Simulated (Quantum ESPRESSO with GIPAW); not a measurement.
# From a shielding tensor to span, skew and asymmetry: 13C in ScAlCO

A GIPAW calculation (PBEsol, plane-wave PAW, Quantum ESPRESSO with GIPAW in a patched development version; no macroscopic shape term) gives this shielding tensor, in ppm and Cartesian axes, for one C site of ScAlCO (atom 7; CAl3Sc3; site symmetry 3m):

```
    -25.42        0.00        0.00
      0.00      -25.42        0.00
      0.00        0.00       54.51
```

The cell is the P6_3mc form of a database entry, atoms relaxed, static and at 0 K.

Reference lines, from the same functional and files: 13C: δ = (162.2 − σ), zero at TMS, fitted to 5 measured values, from C, Li2CO3, MgCO3, Na2CO3 and SiC, with a scatter of 0.85 ppm r.m.s., on σ without the shape term. Kinds of site that fitted badly were split off after the misses were seen, so the scatter is that of the points kept.

**Task.** Find the isotropic shielding, the principal values, span and skew, and the reduced anisotropy and asymmetry, and turn them into shifts.

1. The isotropic value is a third of the trace: (-25.42 − 25.42 + 54.51) / 3 = 1.2 ppm.

2. Line positions depend to first order on the symmetric part alone, (σ + σᵀ)/2, which here differs from the tensor by rounding at most. Less the isotropic value it is

```
    -26.64        0.00        0.00
      0.00      -26.64        0.00
      0.00        0.00       53.29
```

3. For this traceless matrix D, let p = tr(D²)/6 = 709.9 and q = det(D)/2 = 18913. With φ = arccos(q / p^(3/2)) / 3 = 0.00°, the eigenvalues are 2√p cos(φ + 120°·m): 53.3, -26.6 and -26.6. So σ11 = -25.4, σ22 = -25.4 and σ33 = 54.5 ppm.

4. Span Ω = σ33 − σ11 = 79.9 ppm. Skew κ = 3(σ_iso − σ22)/Ω = 1.00.

5. In the Haeberlen order, zz is the value farthest from σ_iso (54.5), yy the nearest (-25.4). The reduced anisotropy is σ_zz − σ_iso = 53.3 ppm and η = (σ_yy − σ_xx)/(σ_zz − σ_iso) = 0.00. η = 0 and κ = ±1 follow from the axis through the site.

6. On the shift scale δ = (162.2 − σ): δ_iso = 161.0 ppm, δ11 = 187.7, δ22 = 187.7, δ33 = 107.7 ppm. From the shielding alone, a static powder pattern of a rigid site has its edges at δ11 and δ33 and its peak at δ22. The line's scatter, 0.85 ppm, is the least error to expect on δ_iso.

Measured cost of this study's runs, whether or not they are used above (PBEsol, ScAlCO, 8 atoms, k-mesh 12×12×4, cutoff 60 Ry), all on 4 MPI ranks of Intel Xeon Gold 6455B (Sapphire Rapids), shared host:

| program | run | wall time |
| --- | --- | --- |
| Quantum ESPRESSO's pw.x | SCF | 2.6 min |
| Quantum ESPRESSO's gipaw.x | NMR shieldings | 14 min |

Each time is that of one step. Some steps read the files of earlier runs, which need not all be listed here.

[Banner, clock, file and message-heading lines were taken out of the pw.x and gipaw.x logs.]

[Logs are printed without paths, hosts, clocks, repeated set-up lines and the standing remarks that a program may print on its own settings, such as how far it seeks lower states.]

[Hosts, paths, dates, database ids (printed as entryN), source tags and the programs' standing remarks are cut or masked in the printed files.]

[This study's Quantum ESPRESSO runs used a patched development version (8.0dev).]
